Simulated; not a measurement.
# Where V_Ti puts its levels in the gap of TiO2 (I4_1/amd), part 2 of 2

Aim: at which Fermi levels does V_Ti in TiO2 (I4_1/amd) change its charge? The model is a cell of 48 host atoms with 1 Ti taken out.

Place-levels on LDA runs: charge-transition levels and formation energies with image-charge correction and potential alignment at the atomic sites.

So far. Step 3 (place-levels, LDA): Under LDA the gap is 2.09 eV, (0/−1) 0.04, (−1/−2) 0.03, (−2/−3) 0.04, (−3/−4) 0.07 eV; the steps are inverted, so the lowest state changes at (0/−2) 0.04 eV.

## 4. place-levels, PBE

Level of this step: place-levels on PBE runs: charge-transition levels and formation energies with image-charge correction and potential alignment at the atomic sites.

PBE on the same structure is run to see how far the result rests on the functional, though not on the errors that semilocal functionals share.

qm4.pbe/input.yaml reads:

```yaml
crystal:
  checkpoint: "../qm4.relax.run"
  host: checkpoint
total_charge: -4
basis:
  ecutwfc: 420
  xc_grid: 2
hamiltonian:
  xc: pbe
kpoints:
  mp_grid: { grid: [1, 1, 1], shift: [0.25, 0.25, 0.25] }
scf:
  occupations: { method: fermi_dirac, width: 0.01 }
  max_iter: 100
output:
  forces: true
  eigenvalues: true
  charged_corrections:
    epsilon: [6.87, 6.87, 6.27]
    static_epsilon: [53.34, 53.34, 27.44]
    defect_position: [0.75, 0.25, 0.5]
  eigenstates: { localisation: true }
  populations: true
checkpoint:
  read: "../qm4.relax.run"
  write: "../qm4.pbe.run"
  compress: false
  write_wavefunctions: false
  write_every: 100000
```

Elapsed: 9.7 s, on 4 threads of Arm Neoverse V2, shared host; peak memory 0.93 GiB; 36 s of CPU time.

levels.pbe.yaml reads:

```yaml
host:
  run: host.pbe.run
states: [qm4.pbe.run, qm3_M1.pbe.run, qm2.pbe.run, qm2_M2.pbe.run, qm1_M1.pbe.run, qm1_M3.pbe.run, q0.pbe.run, q0_M2.pbe.run]
geometry_from:
  qm4.pbe.run: qm4.relax.run
  qm3_M1.pbe.run: qm3_M1.relax.run
  qm2.pbe.run: qm2.relax.run
  qm2_M2.pbe.run: qm2_M2.relax.run
  qm1_M1.pbe.run: qm1_M1.relax.run
  qm1_M3.pbe.run: qm1_M3.relax.run
  q0.pbe.run: q0.relax.run
  q0_M2.pbe.run: q0_M2.relax.run
  host.pbe.run: host.relax.run
chemical_potentials:
  Ti:
    energy: -2499.666776
    dataset: "<sha256 of the dataset>"
```

On the command line:

```sh
> dft place-levels levels.pbe.yaml -- --threads 4 --pin off --max-ram 6594MiB
```

Numbers of over 12 decimals in the logs are rounded to 6 here.

Log:

```text
(0/-1) 0.013 eV above the valence edge, 2.187 eV under the conduction edge
(-1/-2) 0.078 eV above the valence edge, 2.121 eV under the conduction edge
(-2/-3) 0.079 eV above the valence edge, 2.121 eV under the conduction edge
(-3/-4) 0.095 eV above the valence edge, 2.105 eV under the conduction edge
formation energy of charge 0: +15.357 eV with the Fermi level at the valence edge
formation energy of charge -1: +15.370 eV with the Fermi level at the valence edge
formation energy of charge -2: +15.449 eV with the Fermi level at the valence edge
formation energy of charge -3: +15.527 eV with the Fermi level at the valence edge
formation energy of charge -4: +15.622 eV with the Fermi level at the valence edge
  edges by pbe, gap 2.200 eV; the host is sampled to repeats of 10.58 Å
[... the lines on each state left out ...]
```

Wall time 0.36 s (4 threads).

Under PBE the gap is 2.20 eV, (0/−1) 0.01, (−1/−2) 0.08, (−2/−3) 0.08, (−3/−4) 0.09 eV; the stage before (LDA) gave a gap of 2.09 eV and levels within 0.05 eV of these.

## 5. Another choice

In this try the input is made faulty on purpose, to show what that does.

A choice is tested by changing it alone.

levels.try0.yaml is levels.point.yaml with these lines changed:

```diff
+epsilon: 1.0001
+static_epsilon: 1.0001
```

On the command line:

```sh
> dft place-levels levels.try0.yaml -- --threads 4 --pin off --max-ram 6594MiB
```

Log:

```text
(0/-1) 1.748 eV above the valence edge, 0.340 eV under the conduction edge
(-1/-2) 2.093 eV above the valence edge (+5.153 eV without the band-filling correction), in the conduction band; not on the lower envelope
[...]
formation energy of charge 0: +16.632 eV with the Fermi level at the valence edge
formation energy of charge -1: +18.381 eV with the Fermi level at the valence edge
formation energy of charge -2: +20.474 eV with the Fermi level at the valence edge
formation energy of charge -3: +22.562 eV with the Fermi level at the valence edge
formation energy of charge -4: +24.650 eV with the Fermi level at the valence edge
  edges by lda, gap 2.088 eV; the host is sampled to repeats of 10.58 Å
[... the lines on each state left out ...]
```

The job ended after 0.34 s (4 threads of Arm Neoverse V2, shared host).

The change: no screening of the image charge.

Levels in eV above the valence top; the changed ones are not the defect's:

```csv
,gap (eV),(0/−1),(−1/−2),(−2/−3),(−3/−4)
changed,2.09,1.75,2.09,2.09,2.09
as set up,2.09,0.04,0.03,0.04,0.07
```

The largest shift is 2.06 eV, band-filling terms included.

## 6. Another choice

A choice is tested by changing it alone.

levels.try1.yaml is levels.point.yaml with these lines changed:

```diff
+epsilon: 8.86
+static_epsilon: 56.84
```

On the command line:

```sh
> dft place-levels levels.try1.yaml -- --threads 4 --pin off --max-ram 6594MiB
```

Log:

```text
[...]
(-3/-4) 0.051 eV above the valence edge, 2.037 eV under the conduction edge
[...]
formation energy of charge 0: +16.632 eV with the Fermi level at the valence edge
formation energy of charge -1: +16.669 eV with the Fermi level at the valence edge
formation energy of charge -2: +16.691 eV with the Fermi level at the valence edge
formation energy of charge -3: +16.714 eV with the Fermi level at the valence edge
formation energy of charge -4: +16.765 eV with the Fermi level at the valence edge
  edges by lda, gap 2.088 eV; the host is sampled to repeats of 10.58 Å
[... the lines on each state left out ...]
```

Elapsed: 0.36 s, on 4 threads of Arm Neoverse V2, shared host.

The change: single dielectric constants in place of the tensors, a third over their means.

Levels in eV above the valence top; the changed ones are not the defect's:

```csv
,gap (eV),(0/−1),(−1/−2),(−2/−3),(−3/−4)
changed,2.09,0.04,0.02,0.02,0.05
as set up,2.09,0.04,0.03,0.04,0.07
```

The largest shift is 0.02 eV.

## 7. The ladder

Levels between neighbouring charges, in eV above each run's own valence top:

```csv
,gap (eV),(0/−1),(−1/−2),(−2/−3),(−3/−4),CPU time a state at this stage (restarts are quicker than cold starts)
"LDA, (¼, ¼, ¼)",2.09,0.04,0.03,0.04,0.07,88 s
"PBE on LDA structures, (¼, ¼, ¼)",2.20,0.01,0.08,0.08,0.09,88 s
```

## 8. What came out

| Item | Value |
| --- | --- |
| gap of the host | 2.09 eV (LDA) |
| level (0/minus 1) | 0.04 eV above the valence top, not a change between lowest states |
| level (minus 1/minus 2) | 0.03 eV above the valence top, not a change between lowest states |
| level (minus 2/minus 3) | 0.04 eV above the valence top |
| level (minus 3/minus 4) | 0.07 eV above the valence top |
| level (0/minus 2) | 0.04 eV above the valence top |
| lowest of the charges placed, just above the valence top (0.02 eV) | 0 |
| lowest of the charges placed, just below the conduction bottom (0.02 eV) | −4 |
| lowest formation energy at mid-gap of the charges run, O-rich | 2.41 eV |
| lowest formation energy at mid-gap of the charges run, Ti-rich | 12.63 eV |

**Reading.** Of the charges placed (−4, −3, −2, −1 and 0), the lowest changes at 0.04 eV (0/−2), 0.04 eV (−2/−3) and 0.07 eV (−3/−4) above the valence top, in a gap of 2.09 eV. (0/−2), (−2/−3) and (−3/−4) lie nearer to a band edge than the share of the finite-size correction in them (0.71, 0.59 and 0.53 eV), and that correction holds for a localised charge alone. (0/−2) passes over charge −1, which lies 0.00 eV above the two there; a lower structure or spin state of it, if missed, would change that. (0/−1), (−1/−2), (−2/−3) and (−3/−4) lie 0.04, 0.03, 0.04 and 0.07 eV from a band edge, less than the doubt on such levels. Charges above 0 and below −4 were not placed, so these runs say nothing of levels that involve them. States placed: 0 at 2 μB and 0 μB; −1 at 3 μB and 1 μB; −2 at 2 μB and 0 μB; −3 at 1 μB; −4 at 0 μB. Other spin states or structures, where not listed, weren't placed. Corrections reach 2.5 eV, so the cell is small for these charges and their levels are rough. The program doubts the alignment of potentials for at least one state, a sign that the cell is small. Keep in mind: one k-point off the zone centre stands for the whole zone; the images are only 7.5 Å apart; LDA makes the gap too small and tends to spread out bound carriers; where a gas molecule sets a chemical potential or the host's formation energy, its binding is uncorrected.

Computed beside measured:

```
                             quantity  measured              LDA              PBE
band gap (least gap of the host) (eV)     3.293  2.09 (-1.20 eV)  2.20 (-1.09 eV)
```

Measured values from pmc:11477903 (2024).

How well it matches: For the band gap, of the levels listed nearest comes PBE (-1.09 eV, a clear miss) and farthest LDA (-1.20 eV, a clear miss). Local and semilocal functionals usually give gaps below the measured ones. An optical gap can lie under the band gap by the exciton's binding. Zero-point and thermal motion shift the measured gap.

[Logs are printed without paths, hosts, clocks, repeated set-up lines and the standing remarks that a program may print on its own settings, such as how far it seeks lower states.]

[Hosts, paths, dates, database ids (printed as entryN), source tags and the programs' standing remarks are cut or masked in the printed files.]

[Where a table of states has a column of steps, it counts the stored structures, which are thinned; the runs took as many ionic steps or more.]

[A defect's name tells the site on which it was built; relaxed atoms can leave that site.]

[For some hosts the program warned that the k-mesh of the response run may be too coarse for force constants and the static dielectric constant; such warnings are not shown here.]
